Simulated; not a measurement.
# Where Se_H puts its levels in the gap of BeH2 (Ibam)

Aim: at which Fermi levels does Se_H in BeH2 (Ibam) change its charge? The model is a cell of 108 host atoms with 1 H taken out and 1 Se put in.

Main program and level: unnamed code; place-levels on PBEsol runs: charge-transition levels and formation energies with image-charge correction and potential alignment at the atomic sites.

Report form: the programs' logs are mostly left out.

### 1. Set-up

The cell holds 108 atoms: 36 Be, 71 H and 1 Se. Its edges and angles: a = 11.852 Å, b = 9.625 Å, c = 7.538 Å, α = 90.0°, β = 90.0°, γ = 66.9°. It derives from BeH2 (space group Ibam). Nearest the centre at fractional (0.550, 0.360, 0.346): Se45 at 0.00 Å, Be27 at 1.43 Å, Be4 at 1.44 Å, H93 at 2.13 Å, H39 at 2.32 Å, H69 at 2.33 Å, H75 at 2.38 Å, H88 at 2.41 Å.

Known beforehand: the electronic dielectric constant, (3.63, 3.74, 3.59), and the static one, (4.37, 5.16, 5.26), computed on the host (DFPT, PBEsol).

The cell's shortest repeat is 7.5 Å.

### 2. What was run first

A transition level is the Fermi level at which two charge states cost the same, so each charge needs its own total energy, at its own relaxed structure.

Each atom starts 0.08 Å or so off its site in a random direction. Forces are taken at the zone centre alone. The cell holds 1 electron more than the neutral one, with a uniform background that keeps it neutral on the whole.

One state's input; the others differ in charge, spin, start and seed, and in occupations where the table says so.

qm1.relax/input.yaml reads:

```yaml
crystal:
  lattice:
    - [7.98665233, 8.75735956, 0.0]
    - [-3.99332617, 8.75735956, 0.0]
    - [0.0, 0.0, 7.53777216]
  atoms:
    - { symbol: Be, position: [0.16666667, 0.33333333, 0.75] }
    - { symbol: Be, position: [0.16666667, 0.83333333, 0.25] }
[... 1 atom line left out ...]
    - { symbol: Be, position: [0.5, 0.5, 0.25] }
    - { symbol: Be, position: [0.83333333, 0.16666667, 0.25] }
[... 4 atom lines left out ...]
    - { symbol: Be, position: [0.5, 0.5, 0.75] }
[... 4 atom lines left out ...]
    - { symbol: Be, position: [0.59560626, 0.07248724, 0.5] }
[... 6 atom lines left out ...]
    - { symbol: Be, position: [0.51645608, 0.65163742, 0.5] }
[... 4 atom lines left out ...]
    - { symbol: Be, position: [0.48354392, 0.34836258, 0.5] }
[... 5 atom lines left out ...]
    - { symbol: Be, position: [0.40439374, 0.42751276, 0.0] }
[... 5 atom lines left out ...]
    - { symbol: H, position: [0.55036187, 0.36008745, 0.65399535] }
[... 5 atom lines left out ...]
    - { symbol: Se, position: [0.55036187, 0.36008745, 0.34600465] }
[... 18 atom lines left out ...]
    - { symbol: H, position: [0.64046023, 0.53981063, 0.5] }
[... 4 atom lines left out ...]
    - { symbol: H, position: [0.47972034, 0.20055052, 0.5] }
[... 5 atom lines left out ...]
    - { symbol: H, position: [0.35953977, 0.46018937, 0.5] }
[... 1 atom line left out ...]
    - { symbol: H, position: [0.6928731, 0.12685604, 0.5] }
[... 3 atom lines left out ...]
    - { symbol: H, position: [0.52027966, 0.29944948, 0.0] }
[... 6 atom lines left out ...]
    - { symbol: H, position: [0.38993767, 0.52051165, 0.15399535] }
    - { symbol: H, position: [0.72327101, 0.18717831, 0.15399535] }
[... 3 atom lines left out ...]
    - { symbol: H, position: [0.61006233, 0.47948835, 0.15399535] }
[... 5 atom lines left out ...]
    - { symbol: H, position: [0.44963813, 0.13991255, 0.15399535] }
[... 6 atom lines left out ...]
    - { symbol: H, position: [0.44963813, 0.63991255, 0.34600465] }
    - { symbol: H, position: [0.78297146, 0.30657922, 0.34600465] }
    - { symbol: H, position: [0.78297146, 0.80657922, 0.84600465] }
  host:
    repeats: [1, 1, 1]
    atoms:
      - { symbol: Be, position: [0.16666667, 0.33333333, 0.75] }
      - { symbol: Be, position: [0.16666667, 0.83333333, 0.25] }
      # ... 106 more atoms of the perfect host
total_charge: -1
basis:
  ecutwfc: 420
  xc_grid: 2
hamiltonian:
  xc: pbesol
kpoints:
  mp_grid: { grid: [1, 1, 1] }
scf:
  occupations: { method: fixed }
  max_iter: 80
output:
  forces: true
  charged_corrections:
    epsilon: [3.63, 3.74, 3.59]
    static_epsilon: [4.37, 5.16, 5.26]
    defect_position: [0.545544, 0.365929, 0.348291]
relax:
  f_tol: 0.03
  max_steps: 80
  random_displacement: { amplitude: 0.08, seed: 4525 }
checkpoint:
  write: "../qm1.relax.run"
  compress: false
  write_wavefunctions: true
  write_every: 100000
```

Started as:

```console
$ dft run input.yaml --threads 2 --pin off --max-ram 3768MiB --backend cpu --events-out ev --progress --plain --runs-dir out
```

The run of this state that the levels use, under PBEsol:

qm1.point/input.yaml reads:

```yaml
crystal:
  checkpoint: "../qm1.relax.run"
  host: checkpoint
total_charge: -1
basis:
  ecutwfc: 420
  xc_grid: 2
hamiltonian:
  xc: pbesol
kpoints:
  mp_grid: { grid: [1, 1, 1] }
scf:
  occupations: { method: fixed }
  max_iter: 80
output:
  forces: true
  eigenvalues: true
  charged_corrections:
    epsilon: [3.63, 3.74, 3.59]
    static_epsilon: [4.37, 5.16, 5.26]
    defect_position: [0.545544, 0.365929, 0.348291]
  eigenstates: { localisation: true }
  populations: true
  band_densities: [{ bands: [v1, v1] }, { bands: [c1, c1] }]
  write_density: true
  write_potential: true
  volumetric_format: npy
  elf: true
checkpoint:
  read: "../qm1.relax.run"
  write: "../qm1.point.run"
  compress: false
  write_wavefunctions: false
  write_every: 100000
```

Relaxations under PBEsol at the zone centre alone; times on 2 threads of AMD EPYC 9R45, shared host:

| charge | moment (μB) | occupations | outcome | steps | largest displacement against the far atoms (Å) | time |
| --- | --- | --- | --- | --- | --- | --- |
| −1 | 0 | fixed | converged | 13 | 0.76 | 29 s |
| 0 | 1 | fixed | converged | 10 | 0.64 | 48 s |
| +1 | 0 | fixed | converged | 30 | 1.51 | 63 s |

Single points under PBEsol at the zone centre alone; times on 2 threads of AMD EPYC 9R45, shared host:

| charge | moment (μB) | occupations | outcome | time |
| --- | --- | --- | --- | --- |
| −1 | 0 | fixed | converged | 2.3 s |
| 0 | 1 | fixed | converged | 13 s |
| +1 | 0 | fixed | converged | 2.4 s |

Distances (Å) from Se45 to the nearest atoms after relaxation with PBEsol:

| charge | moment (μB) | 1. | 2. | 3. | 4. | 5. | 6. |
| --- | --- | --- | --- | --- | --- | --- | --- |
| −1 | 0 | Be 2.07 | Be 2.10 | Be 2.39 | H 2.62 | H 2.66 | Be 2.69 |
| 0 | 1 | Be 2.09 | Be 2.12 | H 2.55 | H 2.59 | H 2.61 | H 2.62 |
| +1 | 0 | H 1.50 | Be 2.13 | Be 2.17 | Be 2.24 | H 2.80 | H 2.80 |

### 3. Placing the levels, PBEsol

A charged cell interacts with its images and the background, and its potential has another zero than the host's. place-levels removes the first by a point-charge model, screened by the static dielectric constant since the ions have relaxed around the charge, and the second by comparing potentials at atoms far from the defect.

The host is a run of the defect-free crystal in the same cutoffs, grids and k-points, so that basis and sampling errors cancel in part in the differences. Chemical potentials are energies per atom of H (H2 molecule) and Se (trigonal (grey) selenium), run with the same functional and cutoff.

levels.point.yaml reads:

```yaml
host:
  run: host.point.run
states: [qm1.point.run, q0_M1.point.run, qp1.point.run]
geometry_from:
  qm1.point.run: qm1.relax.run
  q0_M1.point.run: q0_M1.relax.run
  qp1.point.run: qp1.relax.run
  host.point.run: host.relax.run
chemical_potentials:
  H:
    energy: -15.609288
    dataset: "<sha256 of the dataset>"
  Se:
    energy: -5424.207155
    dataset: <sha256 of the dataset>
```

Started as:

```console
$ dft place-levels levels.point.yaml -- --threads 2 --pin off --max-ram 3768MiB
```

Elapsed: 0.23 s, on 2 threads of AMD EPYC 9R45, shared host.

Under PBEsol the gap is 4.88 eV, (+1/0) 3.47, (0/−1) 2.47 eV; the steps are inverted, so the lowest state changes at (+1/−1) 2.97 eV.

Levels between the charges placed, in eV above the valence top:

|  | gap (eV) | (+1/0) | (0/−1) |
| --- | --- | --- | --- |
| PBEsol | 4.88 | 3.47 | 2.47 |

Corrections by state:

| charge | moment (μB) | image terms and alignment (eV) | band filling (eV) | ε used | over the lowest of its charge, as the program ranks them, band filling apart (eV) |
| --- | --- | --- | --- | --- | --- |
| +1 | 0.0 | 0.714 | - | principal values (4.37, 5.16, 5.26) | 0.000 |
| 0 | 1.0 | 0.000 | - | - | 0.000 |
| −1 | 0.0 | -0.172 | - | principal values (4.37, 5.16, 5.26) | 0.000 |

From the program's caveats on the states, each cut to its opening words:

- charge +1, −1: how wide its charge is, is not read beside other atoms or cores, and a band state would take no correction
- charge +1, 0 (1 μB), −1: its only k-point is the zone centre, where a defect's energies can be off by tenths of an eV or more
- charge +1: its alignment with the host at atomic sites is doubtful: the mean over the far sites moves by +0.0673 eV from their farther parts to their nearer, more than [...]
- charge +1: the far atoms show a dipole or second moment of the defect's charge, for which the correction takes or leaves out 0.341 eV: further moments aren't read, and [...]
- charge +1: its displacements don't fall off away from the defect: farther atoms stand 0.088 Å off the host's places
- charge −1: the far atoms show a dipole or second moment of the defect's charge, for which the correction takes or leaves out 0.166 eV: further moments aren't read, and [...]

Chemical potentials of the elements' reference phases, run alike. Formation energy by charge state (elemental references; gap 4.88 eV):

| charge | at valence top (eV) | at conduction bottom (eV) | correction included (eV) |
| --- | --- | --- | --- |
| +1 | -1.47 | 3.41 | 0.71 |
| 0 | 2.00 | 2.00 | 0.00 |
| −1 | 4.47 | -0.41 | -0.17 |

(Fermi level (eV), lowest formation energy (eV)): (0.00, -1.47), (0.44, -1.03), (0.89, -0.58), (1.33, -0.14), (1.77, 0.30), (2.21, 0.74), (2.66, 1.19), (3.10, 1.36), (3.55, 0.92), (3.99, 0.48), (4.43, 0.04), (4.88, -0.41)

### 4. place-levels, r2SCAN

r2SCAN on the same structure is run to see how far the result rests on the functional, though not on the errors that semilocal functionals share.

qm1.r2scan/input.yaml, as its differences from qm1.point/input.yaml of step 2:

```diff
@@ -5,6 +5,6 @@
 basis:
-  ecutwfc: 420
+  ecutwfc: 500
   xc_grid: 2
 hamiltonian:
-  xc: pbesol
+  xc: r2scan
 kpoints:
@@ -12,3 +12,3 @@
 scf:
-  occupations: { method: fixed }
+  occupations: { method: fermi_dirac, width: 0.01 }
   max_iter: 80
@@ -27,6 +27,4 @@
   volumetric_format: npy
-  elf: true
 checkpoint:
-  read: "../qm1.relax.run"
-  write: "../qm1.point.run"
+  write: "../qm1.r2scan.run"
   compress: false
```

Elapsed: 8.7 s, on 2 threads; peak memory 1.2 GiB.

levels.r2scan.yaml reads:

```yaml
host:
  run: host.r2scan.run
states: [qm1.r2scan.run, q0_M1.r2scan.run, qp1.r2scan.run]
geometry_from:
  qm1.r2scan.run: qm1.relax.run
  q0_M1.r2scan.run: q0_M1.relax.run
  qp1.r2scan.run: qp1.relax.run
  host.r2scan.run: host.relax.run
chemical_potentials:
  H:
    energy: -15.945667
    dataset: "<sha256 of the dataset>"
  Se:
    energy: -5478.126621
    dataset: <sha256 of the dataset>
```

Started as:

```console
$ dft place-levels levels.r2scan.yaml -- --threads 2 --pin off --max-ram 3768MiB
```

It took 0.23 s on 2 threads.

Under r2SCAN the gap is 5.63 eV, (+1/0) 3.79, (0/−1) 2.90 eV; the steps are inverted, so the lowest state changes at (+1/−1) 3.34 eV; the stage before (PBEsol) gave a gap of 4.88 eV and levels within 0.43 eV of these.

### 5. place-levels, LDA

LDA on the same structure is run to see how far the result rests on the functional, though not on the errors that semilocal functionals share.

qm1.lda/input.yaml reads:

```yaml
crystal:
  checkpoint: "../qm1.relax.run"
  host: checkpoint
total_charge: -1
basis:
  ecutwfc: 420
  xc_grid: 2
hamiltonian:
  xc: lda
kpoints:
  mp_grid: { grid: [1, 1, 1] }
scf:
  occupations: { method: fermi_dirac, width: 0.01 }
  max_iter: 80
output:
  forces: true
  eigenvalues: true
  charged_corrections:
    epsilon: [3.63, 3.74, 3.59]
    static_epsilon: [4.37, 5.16, 5.26]
    defect_position: [0.545544, 0.365929, 0.348291]
checkpoint:
  write: "../qm1.lda.run"
  compress: false
  write_wavefunctions: false
  write_every: 100000
```

It took 2.9 s on 2 threads; peak memory 0.83 GiB; 5.5 s of CPU time.

levels.lda.yaml reads:

```yaml
host:
  run: host.lda.run
states: [qm1.lda.run, q0_M1.lda.run, qp1.lda.run]
geometry_from:
  qm1.lda.run: qm1.relax.run
  q0_M1.lda.run: q0_M1.relax.run
  qp1.lda.run: qp1.relax.run
  host.lda.run: host.relax.run
chemical_potentials:
  H:
    energy: -15.478237
    dataset: "<sha256 of the dataset>"
  Se:
    energy: -5383.259078
    dataset: <sha256 of the dataset>
```

Started as:

```console
$ dft place-levels levels.lda.yaml -- --threads 2 --pin off --max-ram 3768MiB
```

Elapsed: 0.24 s, on 2 threads.

Under LDA the gap is 4.80 eV, (+1/0) 3.48, (0/−1) 2.40 eV; the steps are inverted, so the lowest state changes at (+1/−1) 2.94 eV; the stage before (r2SCAN) gave a gap of 5.63 eV and levels within 0.49 eV of these.

### 6. Cost and result

Levels between neighbouring charges, in eV above each run's own valence top:

|  | gap (eV) | (+1/0) | (0/−1) | CPU time a state at this stage (restarts are quicker than cold starts) |
| --- | --- | --- | --- | --- |
| PBEsol, zone centre alone | 4.88 | 3.47 | 2.47 | 11 s |
| r2SCAN on PBEsol structures, zone centre alone | 5.63 | 3.79 | 2.90 | 38 s |
| LDA on PBEsol structures, zone centre alone | 4.80 | 3.48 | 2.40 | 8.6 s |

### 7. What came out

* gap of the host: 4.88 eV (PBEsol)
* level (plus 1/0): 3.47 eV above the valence top, not a change between lowest states
* level (0/minus 1): 2.47 eV above the valence top, not a change between lowest states
* level (plus 1/minus 1): 2.97 eV above the valence top
* lowest of the charges placed, just above the valence top (0.02 eV): +1
* lowest of the charges placed, just below the conduction bottom (0.02 eV): −1
* lowest formation energy at mid-gap of the charges run, elemental references: 0.97 eV

What this shows: Of the charges placed (−1, 0 and +1), the lowest changes at 2.97 eV (+1/−1) above the valence top, in a gap of 4.88 eV. (+1/−1) passes over charge 0, which lies 0.50 eV above the two there; a lower structure or spin state of it, if missed, would change that. Charges above +1 and below −1 were not placed, so these runs say nothing of levels that involve them. States placed: +1 at 0 μB; 0 at 1 μB; −1 at 0 μB. Other spin states or structures, where not listed, weren't placed. At charge +1 the atom put in ends up to 1.5 Å from its starting place, so the name tells the start alone and the levels can join different sites. Se is taken at its element; compounds, which aren't counted here, bound the chemical potentials and would shift these formation energies. The host's edges are those of its k-mesh, which holds the zone centre of the supercell; an edge off that mesh would narrow the gap. The program doubts the alignment of potentials for at least one state, a sign that the cell is small. Keep in mind: sampling at the zone centre alone can move energies of charged and open-shell states by tenths of an eV or more in cells of this size; the images are only 7.5 Å apart; PBEsol makes the gap too small and tends to spread out bound carriers.

[Logs are printed without paths, hosts, clocks, repeated set-up lines and the standing remarks that a program may print on its own settings, such as how far it seeks lower states.]

[Hosts, paths, dates, database ids (printed as entryN), source tags and the programs' standing remarks are cut or masked in the printed files.]

[Where a table of states has a column of steps, it counts the stored structures, which are thinned; the runs took as many ionic steps or more.]

[A defect's name tells the site on which it was built; relaxed atoms can leave that site.]

[For some hosts the program warned that the k-mesh of the response run may be too coarse for force constants and the static dielectric constant; such warnings are not shown here.]
